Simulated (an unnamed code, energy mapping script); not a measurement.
# EuAg4Sb2: energy mapping under PBE+U (6 eV), part 3 of 3

How strongly do the moments of EuAg4Sb2 couple under PBE+U (6 eV)? The plan is to run several orders and fit a Heisenberg model.

PBE with U = 6 eV on Eu f, ortho-atomic projectors; plane waves, U on orthogonalised atomic orbitals unless named otherwise, collinear spin, no spin–orbit coupling.

So far. Step 4 (Order 1: parallel, cell A of 14 atoms): The run ends ferromagnetic.

### 5. Compensated +− start in cell A (14 atoms)

This order reverses 4 of the 6 neighbours at 4.72 Å, counted for an average magnetic atom.

Input file input.yaml:

```yaml
crystal:
  lattice:
    - [-4.7239, 0.0, 0.0]
    - [0.0, 8.18203481, 0.0]
    - [2.36195, -1.363672468, -8.229666667]
  atoms:
    - { symbol: Eu, position: [0.0, 0.0, 0.0], spin: 7.0 }
    - { symbol: Eu, position: [0.5, 0.5, 0.0], spin: -7.0 }
    - { symbol: Ag, position: [0.78706, 0.92902, 0.57412] }
    - { symbol: Ag, position: [0.28706, 0.42902, 0.57412] }
    - { symbol: Ag, position: [0.71294, 0.57098, 0.42588] }
    - { symbol: Ag, position: [0.21294, 0.07098, 0.42588] }
    - { symbol: Ag, position: [0.348835, 0.782945, 0.69767] }
    - { symbol: Ag, position: [0.848835, 0.282945, 0.69767] }
    - { symbol: Ag, position: [0.151165, 0.717055, 0.30233] }
    - { symbol: Ag, position: [0.651165, 0.217055, 0.30233] }
    - { symbol: Sb, position: [0.61549, 0.87183, 0.23098] }
    - { symbol: Sb, position: [0.11549, 0.37183, 0.23098] }
    - { symbol: Sb, position: [0.88451, 0.62817, 0.76902] }
    - { symbol: Sb, position: [0.38451, 0.12817, 0.76902] }
magnetization:
  spin_polarized: true
kpoints:
  mp_grid: { grid: [7, 4, 7] }
hamiltonian:
  xc: pbe
  hubbard:
    sites:
      - { species: Eu, l: f, u_eff: 6.0 }
      - { site: 0, l: f, u_eff: 6.0, starting_ns: [{ spin: up, occupation_matrix: eu1_major }, { spin: down, occupation_matrix: eu1_minor }] }
      - { site: 1, l: f, u_eff: 6.0, starting_ns: [{ spin: up, occupation_matrix: eu1_minor }, { spin: down, occupation_matrix: eu1_major }] }
    projectors: ortho-atomic
    occupation_matrices:
      eu1_major:
        matrix:
          - [0.993, 0.0, 0.0, 0.0, 0.0, 0.0, -0.002]
          - [0.0, 0.995, 0.0, 0.0, 0.001, 0.0, 0.0]
          - [0.0, 0.0, 0.995, 0.001, 0.0, 0.0, 0.0]
          - [0.0, 0.0, 0.001, 0.992, 0.0, 0.0, 0.0]
          - [0.0, 0.001, 0.0, 0.0, 0.992, 0.0, 0.0]
          - [0.0, 0.0, 0.0, 0.0, 0.0, 0.996, 0.0]
          - [-0.002, 0.0, 0.0, 0.0, 0.0, 0.0, 0.994]
      eu1_minor:
        matrix:
          - [0.002, 0.0, 0.0, 0.0, 0.0, 0.0, 0.0]
          - [0.0, 0.001, 0.0, 0.0, 0.0, 0.0, 0.0]
          - [0.0, 0.0, 0.001, 0.0, 0.0, 0.0, 0.0]
          - [0.0, 0.0, 0.0, 0.002, 0.0, 0.0, 0.0]
          - [0.0, 0.0, 0.0, 0.0, 0.002, 0.0, 0.0]
          - [0.0, 0.0, 0.0, 0.0, 0.0, 0.001, 0.0]
          - [0.0, 0.0, 0.0, 0.0, 0.0, 0.0, 0.001]
scf:
  occupations: { method: fermi_dirac, width: 0.1 }
output:
  eigenvalues: true
  write_density: true
  write_potential: true
  elf: true
  volumetric_format: npy
```

Command:

```
> dft run input.yaml --threads 8 --pin off --max-ram 14336MiB --backend cpu --events-out ev --progress --plain --runs-dir out
```

Numbers of over 12 decimals in the logs are rounded to 6 here.

The program printed:

```text
[...]
Crystal: 14 atoms, lattice volume = 318.086 Å³
Basis set: ecut = 420 eV, 6219 PW (Γ)
Bands: 156, of which v1, the nominal top of the filled ones, is band 123 counted from 1 (122 counted from 0)
Symmetry: 4 space group operations
[...]
k-points: 60 of 196
[...]
Starting moments: Σ|m| = 14 μB on 2 of 14 sites
Starting magnetic order: antiferromagnet; a translation exchanges its spin sublattices: spin-degenerate at every k-point
[...]
SCF iter   1: F=—  HF=-104200.260976 eV  |F-HF|=—  |Δ(HF+E_count)|=         —  Δρ=1.48e-1 (↑1.48e-1 ↓1.48e-1)  dr2=3.22e1  dr2_m=5.98e1  M=0.000 μB ∫|m|=15.480 μB  β_m=1.00  ethr=3.10e-3  ⟨swp⟩=5.8  Hψ=32742  notcnv=0  defer=103
[...]
SCF iter   5: F=—  HF=-104196.435771 eV  |F-HF|=—  |Δ(HF+E_count)|=    4.33e0  Δρ=2.73e-3 (↑2.73e-3 ↓2.73e-3)  dr2=5.22e-2  dr2_m=1.27e-2  M=0.000 μB ∫|m|=14.411 μB  β_m=0.30  ethr=1.20e-4  ⟨swp⟩=2.1  Hψ=17167  notcnv=0  defer=1081
[...]
spin-set hold released at iteration 5 (site moments contracting): the magnetisation degrees of freedom join the quasi-Newton model from the next iteration; the mixer history was flushed
SCF iter   6: F=—  HF=-104197.705625 eV  |F-HF|=—  |Δ(HF+E_count)|=    1.27e0  Δρ=3.00e-3 (↑3.00e-3 ↓3.00e-3)  dr2=3.04e-2  dr2_m=2.13e-2  M=0.000 μB ∫|m|=14.392 μB  β_m=0.61  ethr=2.12e-5  ⟨swp⟩=2.0  Hψ=14624  notcnv=0  defer=1081
[...]
SCF iter  14: F=-104199.223042 eV  HF=-104199.223042 eV  |F-HF|=1.72e-8  |Δ(HF+E_count)|=   8.29e-9  Δρ=1.51e-6 (↑1.51e-6 ↓1.51e-6)  dr2=2.54e-8  dr2_m=8.01e-10  M=0.000 μB ∫|m|=14.360 μB  ethr=3.80e-11  ⟨swp⟩=1.9  Hψ=25880  notcnv=0
SCF 1 converged in 14 iterations: F = -104199.223042 eV  dr2 = 2.54e-8
[...]
SCF converged after 14 iterations
an eigenvalue changed by more than its tolerance at an iteration that met the thresholds in force, so the SCF went on 1 time: the last check found none over its tolerance
Magnetization: 0.0000 μB (123.0000 up, 123.0000 down)
Absolute magnetization: 14.3663 μB (∫|ρ↑−ρ↓|, with the PAW one-centre terms)
[...]
Per-site moments (μB) at R_I (Å): [(6.950653, 1.371324), (-6.950653, 1.371324), (-0.000492287, 1.164870), (0.000492287, 1.164870), (0.000492287, 1.164870), (-0.000492287, 1.164870), (0.000558796, 1.150808), (-0.000558796, 1.150808), (-0.000558796, 1.150808), (0.000558796, 1.150808), (-0.00554259, 1.150808), (0.00554259, 1.150808), (0.00554259, 1.150808), (-0.00554259, 1.150808)]
Free energy (F): -104199.223042 eV
[...]
Internal energy: -104199.144965 eV  (E = F + TS)
E sigma→0 (E₀):  -104199.184003 eV
Entropy (-TS):   -0.078077 eV (-5.577 meV/atom)
Fermi energy:    13.868676 eV
[...]
--- Specified on-site occupations, and those of the state reported ---
  electrons in the specified blocks: 13.9340 specified, 13.9309 found
[...]
--- Band table (eV; the first three rows and the last of 120) ---
  k-point 0 ↑: bands = [... 119 lower, 13.3264, 13.3289, 13.9862, 14.4702, 14.4730, 14.7219, 14.9983, 15.2967, ... 29 higher]
  k-point 1 ↑: bands = [... 119 lower, 13.3391, 13.3394, 14.0669, 14.4478, 14.4517, 14.5634, 14.8882, 15.3011, ... 29 higher]
  k-point 2 ↑: bands = [... 119 lower, 13.3625, 13.3644, 14.0513, 14.1877, 14.4044, 14.4064, 14.8457, 15.1058, ... 29 higher]
  k-point 59 ↓: bands = [... 119 lower, 12.0047, 12.0548, 13.0067, 13.1455, 14.2597, 14.7489, 15.0400, 15.2363, ... 29 higher]
Occupation matrices written to <dir>
```

Run time: 50 s. Hardware: 8 threads of Arm Neoverse V2, shared host; peak memory 5.3 GiB.

Spin moment in the sphere by atom:

| atom | spin moment in the sphere (μB) |
| --- | --- |
| Eu1 | 6.95 |
| Eu2 | -6.95 |
| Ag3 | 0.00 |
| Ag4 | 0.00 |
| Ag5 | 0.00 |
| Ag6 | 0.00 |
| Ag7 | 0.00 |
| Ag8 | 0.00 |
| Ag9 | 0.00 |
| Ag10 | 0.00 |
| Sb11 | -0.01 |
| Sb12 | 0.01 |
| Sb13 | 0.01 |
| Sb14 | -0.01 |

The run ends antiferromagnetic, 1.09 meV a magnetic atom above the parallel order of its cell (energies taken at zero occupation width, not the printed F).

Spin density in the bc plane at fractional x = 0.115, with atoms of Ag and Sb within 0.2 Å of it.

Values in e/Å³, 13 rows by 16 columns, each cell a mean:
```
0.6 0.1 0.0 0.0 0.0 0.0 0.0 0.0 0.0 0.0 0.0 0.0 0.0 0.0 0.1 0.5
0.0 0.0 0.0 0.0 0.0 0.0 0.0 0.0 0.0 0.0 0.0 0.0 0.0 0.0 0.0 0.0
0.0 0.0 0.0 0.0 0.0 0.0 0.0 0.0 0.0 0.0 0.0 0.0 0.0 0.0 0.0 0.0
0.0 0.0 0.0 0.0 0.0 0.0 0.0 0.0 0.0 0.0 0.0 0.0 0.0 0.0 0.0 0.0
0.0 0.0 0.0 0.0 0.0 0.0 0.0 0.0 0.0 0.0 0.0 0.0 0.0 0.0 0.0 0.0
0.0 0.0 0.0 0.0 0.0 0.0 0.0 0.0 0.0 0.0 0.0 0.0 0.0 0.0 0.0 0.0
0.0 0.0 0.0 0.0 0.0 0.0 0.0 0.0 0.0 0.0 0.0 0.0 0.0 0.0 0.0 0.0
0.0 0.0 0.0 0.0 0.0 0.0 0.0 0.0 0.0 0.0 0.0 0.0 0.0 0.0 0.0 0.0
0.0 0.0 0.0 0.0 0.0 0.0 0.0 0.0 0.0 0.0 0.0 0.0 0.0 0.0 0.0 0.0
0.0 0.0 0.0 0.0 0.0 0.0 0.0 0.0 0.0 0.0 0.0 0.0 0.0 0.0 0.0 0.0
0.0 0.0 0.0 0.0 0.0 0.0 0.0 0.0 0.0 0.0 0.0 0.0 0.0 0.0 0.0 0.0
0.3 0.1 0.0 0.0 0.0 0.0 0.0 0.0 0.0 0.0 0.0 0.0 0.0 0.0 0.0 0.2
2.3 0.5 0.0 0.0 0.0 0.0 0.0 0.0 0.0 0.0 0.0 0.0 0.0 0.0 0.1 1.2
```
Columns run along b (8.2 Å), rows up along c (8.7 Å). Atoms in or near the plane, at fractional coordinates: Ag at (0.72, 0.30), Sb at (0.37, 0.23).

ELF in the bc plane at fractional x = 0.115, with atoms of Ag and Sb within 0.2 Å of it. It is the smooth field of the valence electrons, not physical close to the nuclei.

Ten even steps from '0' (0.00) to '9' (0.78), each cell a mean:
```
99610111100012455311489
75211111100135787621257
21123322111257777741012
12455432222466666752101
35665422223566556542212
56655322223565555432223
45555322222345553222223
45554322222234432222222
34554322222222322222222
23333222244322221222222
22222222355322111111112
23332112344321111111112
46652222222221111111122
67753222222222122221123
67752234444432245542223
55532354444542368863222
33222443223452479963222
22224541002452478853222
11125530002452356532211
10015642014653233322100
44213764456753222221013
98622677777632111110148
99831367765211111100389
99830134321001122101599
```
Columns run along b (8.2 Å), rows up along c (8.7 Å). Atoms in or near the plane, at fractional coordinates: Ag at (0.72, 0.30), Sb at (0.37, 0.23).

### 6. The fit

Each energy difference is a sum of couplings weighted by the pairs that the order reverses. A few near shells are fitted to the differences by least squares. Energies are those extrapolated to zero occupation width, not the free energies F.

The orders that converged (zero: parallel moments in the same cell):

| order | atoms | energy (meV a magnetic atom) | moments (μB) | moments kept as typed | opposed neighbours at 4.72 Å |
| --- | --- | --- | --- | --- | --- |
| parallel | 14 | 0.00 | 6.95 | yes | 0 |
| compensated +− | 14 | 1.09 | 6.95 | yes | 4 |

The Heisenberg fit (each pair counts twice, positive J is ferromagnetic):

| pair | distance (Å) | neighbours | J (meV) |
| --- | --- | --- | --- |
| Eu–Eu | 4.72 | 6 | 0.137 |

Limits of this fit: couplings between layers, chains or clusters are absent from the fit or under 2 % of the largest, so temperatures below mark short-range order; one energy difference fixes this value, which holds the part of every shell that the order reverses.

In mean field these couplings order at 6.35 K.

### 7. Monte Carlo

Mean field ignores fluctuations and overstates the ordering temperature, so the model is also sampled. The heat capacity peaks where order sets in.

Classical unit spins with these couplings on 10×10×10 copies of a cell that holds the lowest order (1000 spins), heat-bath sweeps, cooled from random directions, 1446 sweeps to settle and 4340 measured at each temperature, averaged over 8 runs.

| T (K) | heat capacity (k_B a spin) |
| --- | --- |
| 0.762 | 1.02 |
| 1.30 | 1.05 |
| 2.12 | 1.19 |
| 2.66 | 1.27 |
| 3.20 | 1.48 |
| 3.74 | 1.67 |
| 4.01 | 1.67 |
| 4.55 | 1.31 |
| 5.09 | 0.95 |
| 5.64 | 0.71 |
| 6.45 | 0.49 |
| 6.99 | 0.38 |

The smoothed heat capacity has a broad peak at 3.8 K. Uncoupled layers or chains point independently, so no order parameter of the whole is shown.

### 8. Results

- lowest order tried: parallel
- largest fitted value, Eu–Eu at 4.72 Å: 0.137 meV
- ordering temperature, mean field: 6.35 K
- heat-capacity peak, Monte Carlo: 3.8 K

Of the orders tried, EuAg4Sb2 prefers parallel moments under PBE+U (6 eV). How the layers stack magnetically is not fixed by these couplings. Orders that were not tried, spirals among them, may lie lower. The one fitted coupling is the Eu–Eu pair at 4.72 Å, ferromagnetic at 0.14 meV. The orders also reverse pairs at 8.18 and 8.67 Å, which are not fitted, so the fitted values hold their part too. No fitted order reverses the pairs at 9.45 Å, so their coupling is unknown and is set to zero in the model. 1 energy difference fixes 1 coupling with none to spare, so the fit tests nothing. Moments change by under 0.1 % against the parallel run of the same cell, so their size stays put. Every order is gapless on its mesh at this level. In a metal exchange reaches farther, and a short model of fixed moments is less apt. The fitted couplings above 2 % of the largest link the moments within layers only, where isotropic couplings give no order above 0 K. The peak at 3.8 K marks where short-range order sets in on this finite lattice; real ordering needs anisotropy or weaker couplings in the other directions.

[Logs and program files are shortened in this print: banners, set-up blocks, solver, clock and traceback lines can be left out without a mark of their own.]

[Logs are printed without paths, hosts, clocks, repeated set-up lines and the standing remarks that a program may print on its own settings, such as how far it seeks lower states.]

[Hosts, paths, dates, database ids (printed as entryN), source tags and the programs' standing remarks are cut or masked in the printed files.]

[Where a cell is said to come from a database of computed structures, the database is the Materials Project.]
